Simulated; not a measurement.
# Cu_Al in AlN (F-43m), charge +1, part 2 of 2

Aim: the structure, spin and electronic states of Cu_Al in AlN (F-43m) with charge +1. The model is a cell of 54 host atoms with 1 Al taken out and 1 Cu put in.

Plane-wave PAW DFT, r2SCAN; relaxation and single points of a defect supercell at fixed charge in a uniform background.

So far: The starting structure; Geometry, r2SCAN.

**3. Single point on the relaxed structure**

Level of this step: plane-wave PAW DFT, r2SCAN; single point of a charged defect supercell on the structure relaxed with r2SCAN; PAW set soft_1.

The relaxed structure is kept and the sampling changed to a 2×2×2 shifted mesh. This run also reports how far each state near the gap is spread, and the spin density at the nuclei.

The sampling is now a 2×2×2 shifted mesh.

Input file qp1_M3.point/input.yaml:

```yaml
crystal:
  checkpoint: "../qp1_M3.relax.run"
  host: checkpoint
total_charge: 1
basis:
  ecutwfc: 500
  xc_grid: 2
hamiltonian:
  xc: r2scan
  pseudopotentials: { kind: paw, paw: { folder: soft_1 } }
kpoints:
  mp_grid: { grid: [2, 2, 2], shift: [0.5, 0.5, 0.5] }
magnetization:
  spin_polarized: true
  initial_magnetization: 3
  spin_locking: { lock_magnetization: hard }
scf:
  occupations: { method: fermi_dirac, width: 0.01 }
  max_iter: 60
output:
  forces: true
  eigenvalues: true
  charged_corrections:
    epsilon: 4.64
    static_epsilon: 8.51
    defect_position: [0.333333, 0.666667, 0.666667]
  eigenstates: { localisation: true }
  populations: true
  efg: {}
  band_densities: [{ bands: [v1, v1] }, { bands: [c1, c1] }]
  write_density: true
  write_potential: true
  volumetric_format: npy
checkpoint:
  read: "../qp1_M3.relax.run"
  write: "../qp1_M3.point.run"
  compress: false
  write_wavefunctions: false
  write_every: 100000
```

Command:

```
$ dft run input.yaml --threads 4 --pin off --max-ram 7536MiB --backend cpu --events-out ev --progress --plain --runs-dir out
```

Numbers of over 12 decimals in the logs are rounded to 6 here.

The log of the run:

```text
[...]
crystal.checkpoint: the structure is that of <dir>, a `relax` run, at its step 6: its result, under r2scan at a charge of 1 e; 54 atoms read, 1 with a starting moment; crystal.structure_sha256 for this input is
[...]
Crystal: 54 atoms, lattice volume = 563.102 Å³
Basis set: ecut = 500 eV, 14331 PW (Γ), exchange–correlation on 144×144×144 points (8 copies of the dense FFT grid, shifted against one another)
Bands: 171, of which v1, the nominal top of the filled ones, is band 116 counted from 1 (115 counted from 0)
Symmetry: 1 space group operations
[...]
k-points: 4 of 8 (time reversal used)
[...]
Stability of the state it starts from, as read at its close in the collinear treatment: not read, because the mixer in use, unlike msr1, does not test its closes by its own steps (another_mixer); its run was given moments
Starting moments: Σ|m| = 3 μB on 1 of 54 sites; this step starts from the density that it was given
[...]
SCF iter  12: F=-31160.029906 eV  HF=-31160.029906 eV  |F-HF|=2.38e-8  |Δ(HF+E_count)|=   1.84e-8  Δρ=2.68e-6 (↑8.30e-7 ↓2.68e-6)  dr2=4.57e-8  dr2_τ=1.63e-10  dr2_m=5.34e-9  M=3.000 μB ∫|m|=3.123 μB  ethr=4.33e-11  ⟨swp⟩=16.2  Hψ=8585  notcnv=0
SCF 1 converged in 12 iterations: F = -31160.029906 eV  dr2 = 4.57e-8
[...]
this state was not tested for a lower state beside it, because the mixer in use, unlike msr1, does not test its closes by its own steps (another_mixer; see scf.mixing.algorithm and scf.lower_state_search)
SCF converged after 12 iterations
Magnetization: 3.0000 μB (117.0000 up, 114.0000 down)
Absolute magnetization: 3.1304 μB (∫|ρ↑−ρ↓|, with the PAW one-centre terms)
[...]
Per-site moments (μB) at R_I (Å): [(7.282524463287409e-5, 0.778825), (0.000344163, 0.776679), (8.234463611311412e-5, 0.778725), [... 51 left out ...]
Free energy (F): -31160.029906 eV
[...]
Internal energy: -31160.029906 eV  (E = F + TS)
E sigma→0 (E₀):  -31160.029906 eV
Fermi energy:    7.117560 (↑ 9.066235, ↓ 7.064717) eV
[...]
--- Forces (eV/Å), atoms counted from 1 ---
  atom   1  Al     0.06572712     0.03589804     0.01953742
  atom   2  N     -0.05152174    -0.04712733    -0.04714747
  [... 15 atoms left out ...]
  atom  18  N     -0.18780855     0.08884048     0.09637067
  [... 6 atoms left out ...]
  atom  25  Al    -0.07195421     0.08041912    -0.02832111
  [... 4 atoms left out ...]
  atom  30  N      0.08556443    -0.18046784     0.09112507
  atom  31  Al     0.05225947     0.05348611    -0.02172275
  [... 2 atoms left out ...]
  atom  34  N      0.09625301     0.09333797    -0.19016049
  atom  35  Cu     0.03018373     0.02075460     0.03592357
  atom  36  N     -0.11052413    -0.10765885    -0.10949105
  [... 10 atoms left out ...]
  atom  47  Al    -0.03142563     0.07993117    -0.07689212
  [... 3 atoms left out ...]
  atom  51  Al    -0.02765349    -0.07042740     0.08589557
  [... 1 atom left out ...]
  atom  53  Al    -0.02336258     0.04923662     0.06481651
  [... 1 atom left out ...]
  max |Σ_I F_I| component: 2.47e-2 eV/Å
--- PAW observables at the nuclei: V_zz in 10²¹ V/m², potentials from the cell's mean, atoms counted from 1 ---
  [... 34 lines on atoms farther from the defect left out ...]
  atom  18  N  V_zz =    +5.715142   η = 0.0111   by run symmetry: allowed
            electrostatic potential = -515.679612 V   contact ρ = 1412.662380 e/Å³   contact ρ_s (e/Å³): all electrons +0.597557, valence +1.087800
  [... 12 lines on atoms farther from the defect left out ...]
  atom  25  Al V_zz =    +0.955483   η = 0.3765   by run symmetry: allowed
[...]
atom  30  N  V_zz =    +5.702385   η = 0.0108   by run symmetry: allowed
[...]
atom  31  Al V_zz =    +0.927222   η = 0.4588   by run symmetry: allowed
[...]
atom  34  N  V_zz =    +5.722812   η = 0.0108   by run symmetry: allowed
[...]
atom  35  Cu V_zz =    -0.024463   η = 0.5372   by run symmetry: allowed
[...]
atom  36  N  V_zz =    +5.643219   η = 0.0017   by run symmetry: allowed
[...]
atom  47  Al V_zz =    +0.957694   η = 0.3808   by run symmetry: allowed
[...]
atom  51  Al V_zz =    +0.952007   η = 0.3790   by run symmetry: allowed
[...]
atom  53  Al V_zz =    +0.921773   η = 0.4667   by run symmetry: allowed
[...]
--- Charged-cell corrections in eV (Makov–Payne, q = +1.000 e, ε = 4.640 of the electrons, 8.510 with the ions) ---
[...]
E_corr1          = +0.542727  (monopole, q²α_M/2εL)
  F Makov-Payne    = n/a  (the rows are of the electrons' constant alone; dft place-levels tells what screens the charge)
[...]
--- Band table (eV; the first three rows and the last of 8) ---
[...]
[... further k-points left out ...]
--- Löwdin populations: 54 sites ---
  site symbol       q [e]    m [muB]
     0     Al      1.8744    -0.0001
     1      N      6.0401     0.0005
  [... 15 atoms left out ...]
    17      N      5.9232     0.5101
  [... 6 atoms left out ...]
    24     Al      1.8941    -0.0091
  [... 4 atoms left out ...]
    29      N      5.9235     0.5096
    30     Al      1.8935    -0.0094
  [... 2 atoms left out ...]
    33      N      5.9231     0.5101
    34     Cu     17.6902     0.6704
    35      N      5.9260     0.5059
  [... 10 atoms left out ...]
    46     Al      1.8941    -0.0091
  [... 3 atoms left out ...]
    50     Al      1.8941    -0.0092
  [... 1 atom left out ...]
    52     Al      1.8934    -0.0094
  [... 1 atom left out ...]
  spilling = 0.007589 (of n_electrons = 231.000000)
--- Band densities, each state counted as filled ---
  window                                       electrons  max residual (eV)  cut levels
  bands: [v1, v1]                    1.000000 + 1.000000             1.2e-4           2
  bands: [c1, c1]                    1.000000 + 1.000000             1.2e-4           2
```

Wall time 99 s (4 threads of Arm Neoverse V2, shared host); peak memory 3.1 GiB.

In the SCF lines HF is the Harris–Foulkes energy and dr2 the Hartree energy of the density residual, in eV; the loop may stop once dr2 is under the threshold and the program's other checks hold. Hψ counts applications of the Hamiltonian.

Under r2SCAN at a 2×2×2 shifted mesh the largest force component on this structure is 0.19 eV/Å, so it isn't at rest in these settings.

States next to the filling edge at the first k-point, on the run's own zero (eigenstates.tsv). The participation number counts the atoms that a state is spread over, of 54; bands count from 0.

```
spin  band  energy (eV)  occupation  participation  largest share on  share
down   108        6.454        1.00           26.5                N2   0.08
down   109        6.461        1.00           30.1               N42   0.05
down   110        6.561        1.00           28.3               N36   0.08
down   111        6.561        1.00           28.2               N36   0.08
down   112        6.728        1.00           26.1               N40   0.07
down   113        6.728        1.00           26.1               N44   0.07
down   114        7.650        0.00            4.9              Cu35   0.32
down   115        7.903        0.00            5.6              Cu35   0.28
down   116        7.904        0.00            5.6              Cu35   0.28
down   117       12.043        0.00           49.4               Al9   0.03
down   118       12.086        0.00           49.1               Al9   0.03
  up   111        6.475        1.00           25.8               N38   0.09
  up   112        6.497        1.00           11.1               N36   0.21
  up   113        6.638        1.00           24.6               N34   0.07
  up   114        6.638        1.00           24.5               N30   0.07
  up   115        6.837        1.00           19.4               N30   0.12
  up   116        6.837        1.00           19.3               N18   0.12
  up   117       11.988        0.00           50.1               Al9   0.03
  up   118       12.062        0.00           49.3               Al9   0.03
  up   119       12.062        0.00           49.4               Al9   0.03
  up   120       12.110        0.00           53.1               N10   0.03
  up   121       12.815        0.00           49.0              Al11   0.03
```

Under r2SCAN at the first k-point of a 2×2×2 shifted mesh, the highest filled state is spin up, spread over 19 of 54 atoms, and the lowest empty one, 0.81 eV above it, is spin down, spread over 5 of 54 atoms.

Löwdin populations of the atoms near the centre, and their excess over far atoms of the same element, which can also hold differences between inequivalent host sites (the log counts sites from 0):

| atom | distance from the centre (Å) | electrons | excess |
| --- | --- | --- | --- |
| Cu35 | 0.01 | 17.690 | - |
| N36 | 1.95 | 5.926 | -0.107 |
| N30 | 1.95 | 5.923 | -0.110 |
| N34 | 1.96 | 5.923 | -0.110 |
| N18 | 1.97 | 5.923 | -0.110 |
| Al53 | 3.10 | 1.893 | 0.018 |
| Al47 | 3.10 | 1.894 | 0.018 |
| Al31 | 3.10 | 1.893 | 0.018 |

The largest moments in the atoms' spheres: Cu35 0.82, N34 0.34, N18 0.34, N30 0.34, N36 0.34, N32 0.05 μB.

Contact couplings A = (2/3) μ0 ge μB gN μN ρs / (2S h), for each element's most abundant magnetic isotope:

```
atom  isotope  distance from the centre (Å)  contact spin density (e/Å³)  A (MHz)
Cu35     63Cu                          0.01                        -2.99   -175.4
 N36      14N                          1.95                        0.624     10.0
 N34      14N                          1.96                        0.598      9.5
 N30      14N                          1.95                        0.598      9.5
 N18      14N                          1.97                        0.598      9.5
Al31     27Al                          3.10                      -0.0535     -3.1
Al53     27Al                          3.10                      -0.0534     -3.1
Al23     27Al                          3.11                      -0.0533     -3.1
Al21     27Al                          3.12                      -0.0490     -2.8
Al51     27Al                          3.11                      -0.0490     -2.8
```

Spin density in the ac plane at fractional y = 0.667, through the centre, with atoms of Al and Cu within 0.45 Å of it.

Ten even steps from '_' (0.0 e/Å³) to '@' (2.4 e/Å³), each cell a mean:
```
____________________________________________________
____________________________________________________
____________________________________________________
____________________________________________________
____________________________________________________
____________________________________________________
______________..--..________________________________
______________::@@##________________________________
________________==**..______________________________
__________________..________________________________
____________________________________________________
____________________________________________________
____________________________________________________
____________________________________________________
____________________________________________________
____________________________________________________
____________________________________________________
____________________________________________________
____________________________________________________
____________________________________________________
____________________________________________________
____________________________________________________
____________________________________________________
____________________________________________________
```
Columns run along a (9.3 Å), rows up along c (9.3 Å). Atoms in or near the plane, at fractional coordinates: Al at (0.00, 0.00), Al at (0.00, 0.33), Al at (0.00, 0.66), Al at (0.33, 0.00), Al at (0.33, 0.33), Cu at (0.33, 0.67), Al at (0.67, 0.00), Al at (0.67, 0.33), Al at (0.67, 0.66).

Valence density in the ac plane at fractional y = 0.667, through the centre, with atoms of Al and Cu within 0.45 Å of it. It is the smooth field of the valence electrons, not physical close to the nuclei.

Ten steps, logarithmic in the rise over the least value, from '0' (0 e/Å³) to '9' (46 e/Å³), each cell a mean:
```
00000000000000000000000000
00000000000000000000000000
11100000011100000011000000
11210000011210000012110000
12221000012221000012221000
11221112211222100012221000
01111136752111100001221100
00011127995111000000111000
00000014896200000000000000
00000001354200000000000000
11100000011100000011100000
11210000011110000012110000
12221000012221000012221000
01222100011221100012221100
01122100001121100001221100
00011100000111100000111000
00000000000000000000000000
00000000000000000000000000
11100000011100000011000000
11210000012110000012110000
12221000012221000012221000
01222100012222100012221100
01122100001121100001221100
00011100000111100000111000
```
Columns run along a (9.3 Å), rows up along c (9.3 Å). Atoms in or near the plane, at fractional coordinates: Al at (0.00, 0.00), Al at (0.00, 0.33), Al at (0.00, 0.66), Al at (0.33, 0.00), Al at (0.33, 0.33), Cu at (0.33, 0.67), Al at (0.67, 0.00), Al at (0.67, 0.33), Al at (0.67, 0.66).

Electrostatic potential energy in the ac plane at fractional y = 0.667, through the centre, with atoms of Al and Cu within 0.45 Å of it. With pseudopotentials it is smooth inside the atoms' cores, unlike the true potential.

Ten even steps from '_' (-9 eV) to '@' (17 eV), each cell a mean:
```
%%++..==****==..++%%--..++##**::::####..::**##++..--
....__--**##**--....__..++**##++::....__::++##**++::
==----++**####**++----==****####**==----==**####****
**++++**##########**++++**##**********++++**##****##
**==::--****++++****==::==****++++****--::++**++==++
--==--::++++..__..--++::::++==....::==--..--++--....
--::==++**++________::++++++--__--==::--==++++::::++
@@--::++****..________--****==..**@@**..==****::::%%
%%++..==****==________..++##**::::##%%::::****++..==
::::__--**##**==______..++####++::..::..::++****==..
--::--++**####**++--::==**######**==--::==****##**++
**++++**####****##**++++**##**********++++**##******
**++::--****++==++**++--++****====++**--::++**++==++
::==::..==++::....--==::::++==....::==--..--++--....
--::====++==..--==::::====++--__====::--==++++::::++
@@--::++**++..++@@##..--****==..**@@**..==****--::%%
%%++..==****--..**%%--..++****--::##%%::::****++..==
....__--**##**--..::....++**##**::..::....++****==::
==::--++**####**++--::==****####**==--::==****##**++
**++++**##**********++++**##****##****++++**********
**++::--****====++**==..==****==++****--::++**++==++
::==::..====..__..--==..::++==..__::==--..--++::__..
--..====++==..--++::::====++--..====..--++++++::::**
@@==::++**++..==@@%%..--****==..##@@**..==****--::%%
```
Columns run along a (9.3 Å; values clipped at the 3rd and 97th percentile), rows up along c (9.3 Å). Atoms in or near the plane, at fractional coordinates: Al at (0.00, 0.00), Al at (0.00, 0.33), Al at (0.00, 0.66), Al at (0.33, 0.00), Al at (0.33, 0.33), Cu at (0.33, 0.67), Al at (0.67, 0.00), Al at (0.67, 0.33), Al at (0.67, 0.66).

From the caveats of place-levels on the r2SCAN run of this state at a 2×2×2 shifted mesh, each cut to its opening words:

- charge +1 (3 μB): its alignment with the host at atomic sites is doubtful: the mean over the far sites moves by -0.1363 eV from their farther parts to their nearer, more than [...]
- charge +1 (3 μB): flagged: stability check not made

**4. What came out**

- charge: +1
- total moment: 3.00 μB, locked in the input
- energy gained in the first finished relaxation of this state as set up: 1.99 eV, from the randomly displaced start
- largest displacement from the ideal sites: 0.07 Å
- neighbours of Cu35: N 1.96, N 1.96, N 1.96, N 1.96, Al 3.11, Al 3.11, Al 3.11, Al 3.11, Al 3.11, Al 3.11, Al 3.11, Al 3.11, Al 3.11, Al 3.11 Å
- correction by place-levels, image charge and alignment (r2SCAN): 0.37 eV
- move of Cu35 off its site: 0.01 Å
- highest filled state at the first k-point: spin up, spread over 19 of 54 atoms
- lowest empty state at the first k-point: 0.81 eV above it, spin down, spread over 5 of 54 atoms
- largest moment in an atom's sphere: 0.82 μB on Cu35

**Reading.** At charge +1 the cell relaxes by 1.99 eV from its start (a figure that depends in part on that start) in its first finished relaxation; after the last one (r2SCAN) atoms stand up to 0.07 Å from the ideal sites; at the first k-point the highest filled state is spread over 19 of 54 atoms and the lowest empty one lies 0.81 eV above it. place-levels (r2SCAN) holds charge +1 at 3 μB (lowest) and 1 μB (0.23 eV over the lowest), and puts (+1/0) at 0.57 eV above the valence top, with a gap of 3.92 eV. The energy fell by 1.986 eV from the randomly displaced start; against the sites as typed, N34 ends farthest off, by 0.07 Å, once the mean shift is taken out. Against a neutral run at the same places, place-levels reads the difference in charge as narrow (0.80 Å where it is widest against the cell, wide from 1.31 Å); the carrier so read can be that of either run. Keep in mind: r2SCAN makes the gap too small and tends to spread out bound carriers; force components of up to 0.19 eV/Å remain in a run at the final settings.

[Logs are printed without paths, hosts, clocks, repeated set-up lines and the standing remarks that a program may print on its own settings, such as how far it seeks lower states.]

[Hosts, paths, dates, database ids (printed as entryN), source tags and the programs' standing remarks are cut or masked in the printed files.]

[A defect's name tells the site on which it was built; relaxed atoms can leave that site.]

[For some hosts the program warned that the k-mesh of the response run may be too coarse for force constants and the static dielectric constant; such warnings are not shown here.]
